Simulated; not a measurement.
# Effective band structure of ScB2 with a Sc vacancy

How much of the parent's band structure survives the defect in ScB2 with a Sc vacancy?

Main program and level: unnamed code; DFT, PBEsol, plane-wave PAW, default files, scalar-relativistic.

## 1. The host crystal

Symmetry: P6/mmm, No. 191, hexagonal system. The conventional cell has a = 3.150 Å, b = 3.150 Å, c = 3.520 Å, α = 90.00°, β = 90.00°, γ = 120.00°. Nearest to Sc lie 12 B at 2.53 Å. Nearest to B lie 3 B at 1.82 Å and 6 Sc at 2.53 Å. Farther neighbours are not listed.

As a file:

```cif
data_structure
_symmetry_space_group_name_H-M 'P 1'
_symmetry_Int_Tables_number 1
_cell_length_a 3.1500
_cell_length_b 3.1500
_cell_length_c 3.5200
_cell_angle_alpha 90.000
_cell_angle_beta 90.000
_cell_angle_gamma 120.000
_cell_volume 30.25
loop_
_atom_site_label
_atom_site_type_symbol
_atom_site_fract_x
_atom_site_fract_y
_atom_site_fract_z
_atom_site_occupancy
Sc1 Sc 0.00000 0.00000 0.00000 1
B2 B 0.66667 0.33333 0.50000 1
B3 B 0.33333 0.66667 0.50000 1
```

## 2. The host crystal

The perfect host is the reference for the supercell.

Input file input.yaml:

```yaml
crystal:
  lattice:
    - [3.15, 0.0, 0.0]
    - [-1.575, 2.7279800219, 0.0]
    - [0.0, 0.0, 3.52]
  atoms:
    - { symbol: Sc, position: [0.0, 0.0, 0.0] }
    - { symbol: B, position: [0.6666666667, 0.3333333333, 0.5] }
    - { symbol: B, position: [0.3333333333, 0.6666666667, 0.5] }
kpoints:
  mp_grid: { grid: [12, 12, 6] }
scf:
  occupations: { method: fermi_dirac, width: 0.05 }
  n_extra_bands: 4
hamiltonian:
  xc: pbesol
  pseudopotentials: { kind: paw }
output:
  forces: true
  stress: true
```

Run with:

```sh
$ dft run input.yaml --threads 2 --pin off --max-ram 6144MiB --backend cpu --events-out ev --progress --plain --runs-dir out
```

Numbers of over 12 decimals in the logs are rounded to 6 here.

The log of the run:

```text
scf.n_extra_bands = 4 over 9 filled bands (N_el = 17.0): the run solves 13 bands
Engine: dft, aarch64-unknown-linux-gnu
Pseudopotentials: kind: paw
Pseudopotential: Sc, paw, valence charge 11, recommended cutoff 420 eV (normal), Sc.paw
Pseudopotential: B, paw, valence charge 3, recommended cutoff 420 eV (normal), B.paw
Functional definition: PBEsol
  exchange = pbesol_x
  correlation = pbesol_c
Crystal: 3 atoms, lattice volume = 30.248 Å³
Basis set: ecut = 420 eV, 563 PW (Γ), exchange–correlation on 48×48×48 points (8 copies of the dense FFT grid, shifted against one another)
Bands: 13, of which v1, the nominal top of the filled ones, is band 9 counted from 1 (8 counted from 0)
Symmetry: 24 space group operations
Space group: P6/mmm (ITA 191), of the structure as read, at distance tolerance 3.1e-5 Å
k-points: 76 of 864
Non-local potential: Sc, projectors of the file, l = 0: 3, l = 1: 2, l = 2: 3, l = 3: 1
Non-local potential: B, projectors of the file, l = 0: 2, l = 1: 2, l = 2: 1
PAW form: soft (Blöchl's): semilocal exchange-correlation on the pseudo side does not see the compensation charge
PAW frozen core: Sc, regenerated for the run's functional, and the local potential with it (the file was generated under x = pbe(κ = 0.804, μ = 0.219515), c = pbe(β = 0.066725))
PAW frozen core: B, regenerated for the run's functional, and the local potential with it (the file was generated under x = pbe(κ = 0.804, μ = 0.219515), c = pbe(β = 0.066725))
PAW one-centre angular grid: Sc, 590 points (default); XC on 64 Gauss nodes
PAW one-centre angular grid: B, 110 points (default); XC on 64 Gauss nodes
Initial density: superposition of atomic densities (neutral atoms: chi_scale 0, normalization atom), corrected by the library's trained network
Initial wavefunctions: pseudopotential atomic-orbital guess
Functional: x = pbesol(κ = 0.804, μ = 0.123457), c = pbesol(β = 0.046)
SCF iter   1: F=—  HF=-2419.384879 eV  |F-HF|=—  |Δ(HF+E_count)|=         —  Δρ=4.04e-3  dr2=4.31e-3  ethr=1.77e-3  ⟨swp⟩=4.3  Hψ=4672  notcnv=0
preconditioner: auto → none  [metal: Δε(μ)=0.004 eV  Ē_g=8.285 eV  σ=0.050 eV  W_gap=0.02  n_scr=8 (ndim 8)  ℏωp=20.3 eV  f_vac=0.000  D(μ)=1.03/eV (n_scr^D=8)  sad-step TF]
SCF iter   2: F=—  HF=-2419.383414 eV  |F-HF|=—  |Δ(HF+E_count)|=   1.46e-3  Δρ=2.23e-3  dr2=1.66e-3  ethr=2.54e-5  ⟨swp⟩=2.7  Hψ=2238  notcnv=0  defer=5
SCF iter   3: F=—  HF=-2419.382857 eV  |F-HF|=—  |Δ(HF+E_count)|=   5.57e-4  Δρ=1.91e-4  dr2=6.47e-6  ethr=9.79e-6  ⟨swp⟩=2.2  Hψ=1392  notcnv=0  defer=5
SCF iter   4: F=—  HF=-2419.382842 eV  |F-HF|=—  |Δ(HF+E_count)|=   1.47e-5  Δρ=3.84e-5  dr2=3.05e-7  ethr=3.80e-8  ⟨swp⟩=2.5  Hψ=1630  notcnv=0  defer=5
iter 5 did not close the SCF: its close was put off for the readings that it lacked (scf_convergence_deferred on its scf_iter line)
SCF iter   5: F=-2419.382842 eV  HF=-2419.382842 eV  |F-HF|=7.45e-9  |Δ(HF+E_count)|=   6.24e-8  Δρ=4.51e-6  dr2=1.02e-8  ethr=1.80e-9  ⟨swp⟩=2.7  Hψ=1612  notcnv=0  defer=5
SCF iter   6: F=-2419.382842 eV  HF=-2419.382842 eV  |F-HF|=1.00e-10  |Δ(HF+E_count)|=   3.03e-9  Δρ=8.65e-7  dr2=1.82e-10  ethr=5.99e-11  ⟨swp⟩=2.0  Hψ=2939  notcnv=0
SCF 1 converged in 6 iterations: F = -2419.382842 eV  dr2 = 1.82e-10
  greatest PAW one-centre occupation: 0.998 electrons in one spin orbital (limit 2), on the Sc atom at site 0 (counted from 0), in its partial waves of l = 0
SCF converged after 6 iterations
Free energy (F): -2419.382842 eV
Harris-Foulkes:  -2419.382842 eV  (|F-HF|=1.00e-10)
Internal energy: -2419.374667 eV  (E = F + TS)
E sigma→0 (E₀):  -2419.378755 eV
Entropy (-TS):   -0.008175 eV (-2.725 meV/atom)
Fermi energy:    11.923053 eV
--- Per-component energies (eV) ---
  E_band       = -92.312200
  E_kinetic    = 361.113815
  E_local      = -737.320342  (includes V_loc(G=0)·N_el)
  E_nonlocal   = 104.824855
  E_hartree    = 253.868734
  E_xc         = -169.536694
  E_vxc        = -207.765426  (∫ρ·V_xc dr)
  E_paw        = -1082.666536  (= ΣΔE_a)
  E_vpaw       = -120.902315  (= ΣTr[D̂ρ^β])
  E_aug_tail   = 0.000001  (compensation charges beyond the density's cutoff)
  E_ewald      = -1149.816947
  E_core_change = 0.158447  (= ΣΔE_core)
  E_smearing   = -0.008175  (= −TS)
  E_closure    = 0.000000  (closes the sum)
  Σ components = -2419.382842   (vs F -2419.382842, Δ=0.00e0)
--- Forces (eV/Å), atoms counted from 1 ---
  atom   1  Sc    -0.00000000     0.00000000     0.00000000
  atom   2  B     -0.00000000    -0.00000000     0.00000000
  atom   3  B     -0.00000000     0.00000000    -0.00000000
  max |Σ_I F_I| component: 7.40e-17 eV/Å
--- Stress (GPa, compression-positive) ---
       -5.028832       0.000000      -0.000000
       -0.000000      -5.028832       0.000000
       -0.000000       0.000000      -4.440030
  P = ⅓ Tr σ = -4.8326 GPa (-48.326 kbar)
```

The job ended after 0.92 s (2 threads of Arm Neoverse V2, shared host; peak memory 0.29 GiB; 1.6 s of CPU time).

This step gave:

```yaml
free_energy: -2419.3828 eV
energy_at_zero_smearing: -2419.3788 eV
smearing_term_ts: 0.008175 eV
fermi_energy: 11.92 eV
symmetry_operations: 24
pressure: -4.833 GPa
```

At this lattice the functional leaves a pressure of -4.8 GPa, which narrows the bands against the functional's own equilibrium.

The run ends at a pressure of -4.83 GPa.

## 3. Relaxation

System of this step: Sc7B16. The cell holds 23 atoms: 7 Sc and 16 B. Its edges and angles: a = 6.493 Å, b = 6.493 Å, c = 7.217 Å, α = 105.3°, β = 74.7°, γ = 65.7°. It derives from ScB2. How the cell was made: vacancy; removed: Sc. Nearest the centre at fractional (0.875, 0.625, 0.750): B18 at 2.53 Å, B21 at 2.53 Å, B8 at 2.53 Å, B12 at 2.53 Å, B14 at 2.53 Å, B19 at 2.53 Å, B23 at 2.53 Å, B9 at 2.53 Å.

Atoms near a foreign or missing neighbour move off the ideal sites, so they are relaxed first.

Input file input.yaml:

```yaml
crystal:
  lattice:
    - [0.0, -5.4559600438, -3.52]
    - [0.0, -5.4559600438, 3.52]
    - [-6.3, 0.0, -3.52]
  atoms:
    - { symbol: Sc, position: [0.625, 0.875, 0.25] }
    - { symbol: Sc, position: [0.75, 0.25, 0.5] }
    - { symbol: Sc, position: [0.25, 0.75, 0.5] }
    - { symbol: Sc, position: [0.375, 0.125, 0.75] }
    - { symbol: Sc, position: [0.5, 0.5, 0.0] }
    - { symbol: Sc, position: [0.125, 0.375, 0.25] }
    - { symbol: Sc, position: [0.0, 0.0, 0.0] }
    - { symbol: B, position: [0.6666666667, 0.6666666667, 0.5] }
    - { symbol: B, position: [0.4166666667, 0.9166666667, 0.0] }
    - { symbol: B, position: [0.5416666667, 0.2916666667, 0.25] }
    - { symbol: B, position: [0.0416666667, 0.7916666667, 0.25] }
    - { symbol: B, position: [0.1666666667, 0.1666666667, 0.5] }
    - { symbol: B, position: [0.2916666667, 0.5416666667, 0.75] }
    - { symbol: B, position: [0.9166666667, 0.4166666667, 0.0] }
    - { symbol: B, position: [0.7916666667, 0.0416666667, 0.75] }
    - { symbol: B, position: [0.4583333333, 0.7083333333, 0.75] }
    - { symbol: B, position: [0.2083333333, 0.9583333333, 0.25] }
    - { symbol: B, position: [0.3333333333, 0.3333333333, 0.5] }
    - { symbol: B, position: [0.8333333333, 0.8333333333, 0.5] }
    - { symbol: B, position: [0.9583333333, 0.2083333333, 0.75] }
    - { symbol: B, position: [0.0833333333, 0.5833333333, 0.0] }
    - { symbol: B, position: [0.7083333333, 0.4583333333, 0.25] }
    - { symbol: B, position: [0.5833333333, 0.0833333333, 0.0] }
kpoints:
  mp_grid: { grid: [6, 6, 6] }
scf:
  occupations: { method: fermi_dirac, width: 0.05 }
  n_extra_bands: 24
hamiltonian:
  xc: pbesol
  pseudopotentials: { kind: paw }
output:
  forces: true
relax:
  f_tol: 0.04
  max_steps: 40
```

The log of the run:

```text
[...]
Crystal: 23 atoms, lattice volume = 241.983 Å³
Basis set: ecut = 420 eV, 4705 PW (Γ), exchange–correlation on 90×90×100 points (8 copies of the dense FFT grid, shifted against one another)
Bands: 87, of which v1, the nominal top of the filled ones, is band 63 counted from 1 (62 counted from 0)
Symmetry: 8 space group operations
[...]
k-points: 46 of 216
[...]
SCF iter   1: F=—  HF=-17237.967137 eV  |F-HF|=—  |Δ(HF+E_count)|=         —  Δρ=4.77e-3  dr2=8.18e-2  ethr=1.77e-3  ⟨swp⟩=4.4  Hψ=15548  notcnv=0  defer=354
[...]
SCF iter   6: F=-17237.946836 eV  HF=-17237.946837 eV  |F-HF|=1.31e-6  |Δ(HF+E_count)|=   1.10e-5  Δρ=3.08e-5  dr2=8.25e-6  ethr=2.92e-8  ⟨swp⟩=2.1  Hψ=12184  notcnv=0
SCF 1 converged in 6 iterations: F = -17237.946836 eV  dr2 = 8.25e-6
[...]
relax step   1: F+E_penalty+E_count = -17237.94683592 eV  Δ(F+E_penalty+E_count) = +0.000e0 eV  max|allowed force component| = 3.592e-1 eV/Å  Δτ_max = 0.0000 Å  (6 SCF iters, dr2 threshold 4.00e-5 eV, accepted)
[...]
iter 1 solved again at ethr=1.91e-4 eV; its pass at ethr=3.10e-3 eV (dr2=2.38e-1 eV) is discarded
[...]
SCF iter   6: F=-17238.033533 eV  HF=-17238.033533 eV  |F-HF|=4.24e-7  |Δ(HF+E_count)|=   4.17e-8  Δρ=1.53e-5  dr2=1.09e-6  ethr=6.45e-9  ⟨swp⟩=4.0  Hψ=11276  notcnv=0
SCF 2 converged in 6 iterations: F = -17238.033533 eV  dr2 = 1.09e-6
relax step   2: F+E_penalty+E_count = -17238.03353259 eV  Δ(F+E_penalty+E_count) = -8.670e-2 eV  max|allowed force component| = 5.413e-1 eV/Å  Δτ_max = 0.1128 Å  (6 SCF iters, dr2 threshold 8.06e-6 eV, accepted)
SCF iter   1: F=—  HF=-17238.127162 eV  |F-HF|=—  |Δ(HF+E_count)|=         —  Δρ=3.03e-3  dr2=3.35e-2  ethr=2.88e-4  ⟨swp⟩=4.0  Hψ=8070  notcnv=0  defer=660
[...]
SCF iter   5: F=-17238.121009 eV  HF=-17238.121011 eV  |F-HF|=1.51e-6  |Δ(HF+E_count)|=   5.33e-6  Δρ=2.75e-5  dr2=3.36e-6  ethr=1.46e-8  ⟨swp⟩=4.0  Hψ=11288  notcnv=0
SCF 3 converged in 5 iterations: F = -17238.121009 eV  dr2 = 3.36e-6
relax step   3: F+E_penalty+E_count = -17238.12100904 eV  Δ(F+E_penalty+E_count) = -8.748e-2 eV  max|allowed force component| = 9.423e-2 eV/Å  Δτ_max = 0.0545 Å  (5 SCF iters, dr2 threshold 1.83e-5 eV, accepted)
[...]
relax step   4: F+E_penalty+E_count = -17238.12253036 eV  Δ(F+E_penalty+E_count) = -1.521e-3 eV  max|allowed force component| = 7.090e-2 eV/Å  Δτ_max = 0.0036 Å  (6 SCF iters, accepted)
SCF iter   1: F=—  HF=-17238.124358 eV  |F-HF|=—  |Δ(HF+E_count)|=         —  Δρ=6.98e-4  dr2=2.46e-3  ethr=1.94e-5  ⟨swp⟩=2.0  Hψ=6438  notcnv=0  defer=653
[...]
SCF iter   6: F=-17238.123608 eV  HF=-17238.123608 eV  |F-HF|=6.33e-9  |Δ(HF+E_count)|=   3.73e-8  Δρ=3.19e-6  dr2=7.09e-8  ethr=8.00e-11  ⟨swp⟩=4.0  Hψ=11555  notcnv=0
SCF 5 converged in 6 iterations: F = -17238.123608 eV  dr2 = 7.09e-8
relax step   5: F+E_penalty+E_count = -17238.12360773 eV  Δ(F+E_penalty+E_count) = -1.077e-3 eV  max|allowed force component| = 1.640e-2 eV/Å  Δτ_max = 0.0047 Å  (6 SCF iters, accepted)
SCF converged after 6 iterations
Free energy (F): -17238.123608 eV
[...]
Internal energy: -17238.074234 eV  (E = F + TS)
E sigma→0 (E₀):  -17238.098921 eV
Entropy (-TS):   -0.049374 eV (-2.147 meV/atom)
Fermi energy:    10.583491 eV
[...]
--- Forces (eV/Å), atoms counted from 1 ---
  atom   1  Sc    -0.00983273     0.00000000     0.00000000
  atom   2  Sc     0.00036611    -0.00143492     0.00000000
  atom   3  Sc     0.00036611     0.00143492     0.00000000
  atom   4  Sc     0.00000000     0.00000000     0.00000000
  atom   5  Sc    -0.00036611    -0.00143492     0.00000000
  atom   6  Sc     0.00983273     0.00000000     0.00000000
  atom   7  Sc    -0.00036611     0.00143492     0.00000000
  atom   8  B     -0.00134441     0.00463659     0.00138202
  atom   9  B      0.00134441     0.00463659     0.00138202
  atom  10  B     -0.00000000    -0.01639924     0.00000000
  atom  11  B      0.00000000    -0.01639924    -0.00000000
  atom  12  B     -0.00134441     0.00463659    -0.00138202
  atom  13  B      0.00000000    -0.00820183    -0.00252203
  atom  14  B      0.00134441     0.00463659    -0.00138202
  atom  15  B      0.00000000    -0.00820183     0.00252203
  atom  16  B      0.00000000     0.00820183     0.00252203
  atom  17  B     -0.00000000     0.01639924     0.00000000
  atom  18  B     -0.00134441    -0.00463659    -0.00138202
  atom  19  B     -0.00134441    -0.00463659     0.00138202
  atom  20  B      0.00000000     0.00820183    -0.00252203
  atom  21  B      0.00134441    -0.00463659    -0.00138202
  atom  22  B      0.00000000     0.01639924    -0.00000000
  atom  23  B      0.00134441    -0.00463659     0.00138202
  max |Σ_I F_I| component: 1.56e-17 eV/Å
--- Relaxed structure (5 steps of the walk, 5 accepted, 0 SCFs on fresh bases) ---
  F+E_penalty+E_count = -17238.12360773 eV   max|allowed force component| = 1.640e-2 eV/Å
  atoms:
    - { symbol: Sc, position: [0.629704, 0.870296, 0.240592] }
    - { symbol: Sc, position: [0.752836, 0.255023, 0.502187] }
    - { symbol: Sc, position: [0.244977, 0.747164, 0.502187] }
    - { symbol: Sc, position: [0.375, 0.125, 0.75] }
    - { symbol: Sc, position: [0.505023, 0.502836, -0.002187] }
    - { symbol: Sc, position: [0.120296, 0.379704, 0.259408] }
    - { symbol: Sc, position: [-0.00283642, -0.00502342, -0.002187] }
    - { symbol: B, position: [0.657903, 0.675960, 0.499803] }
    - { symbol: B, position: [0.407706, 0.926157, 0.000196661] }
    - { symbol: B, position: [0.540732, 0.290732, 0.25] }
    - { symbol: B, position: [0.040732, 0.790732, 0.25] }
    - { symbol: B, position: [0.176157, 0.157706, 0.499803] }
    - { symbol: B, position: [0.300890, 0.533871, 0.75] }
    - { symbol: B, position: [0.925960, 0.407903, 0.000196661] }
    - { symbol: B, position: [0.783871, 0.050890, 0.75] }
    - { symbol: B, position: [0.449110, 0.716129, 0.75] }
    - { symbol: B, position: [0.209268, 0.959268, 0.25] }
    - { symbol: B, position: [0.342294, 0.323843, 0.499803] }
    - { symbol: B, position: [0.824040, 0.842097, 0.499803] }
    - { symbol: B, position: [0.966129, 0.199110, 0.75] }
    - { symbol: B, position: [0.092097, 0.574040, 0.000196661] }
    - { symbol: B, position: [0.709268, 0.459268, 0.25] }
    - { symbol: B, position: [0.573843, 0.092294, 0.000196661] }
```

Wall time 1.7 min (2 threads); peak memory 1.1 GiB.

This run has no spin polarisation although its electron count is odd.

Relaxation path:

```
step  energy less that of the first step (eV)  largest force component (eV/Å)
   1                                   0.0000                          0.3592
   2                                  -0.0867                          0.5413
   3                                  -0.1742                          0.0942
   4                                  -0.1757                          0.0709
   5                                  -0.1768                          0.0164
```

Forces are held to the 8 operations that the run works with; a distortion that breaks them can't arise in this run.

The atoms that moved most (Å):

```
atom      dx      dy      dz  length
  B8   0.001  -0.003   0.064   0.064
 B19   0.001   0.003   0.064   0.064
 B21  -0.001   0.003  -0.064   0.064
 B23  -0.001   0.003   0.064   0.064
 B14  -0.001  -0.003  -0.064   0.064
  B9  -0.001  -0.003   0.064   0.064
 B18   0.001   0.003  -0.064   0.064
 B12   0.001  -0.003  -0.064   0.064
```

Numbers from this step:

```
free energy             : -17238.1236 eV
energy at zero smearing : -17238.0989 eV
smearing term TS        : 0.04937 eV
Fermi energy            : 10.58 eV
symmetry operations     : 8
```

The relaxation ends 7.7 meV an atom lower, with a largest force component of 0.016 eV/Å.

(Continued in part 2 of 3.)

[Logs are printed without paths, hosts, clocks, repeated set-up lines and the standing remarks that a program may print on its own settings, such as how far it seeks lower states.]

[Hosts, paths, dates, database ids (printed as entryN), source tags and the programs' standing remarks are cut or masked in the printed files.]

[Maps of the electrostatic potential energy from the program leave out the sawtooth potential of an applied field or a dipole correction, so their vacuum need not be flat; work functions include it.]
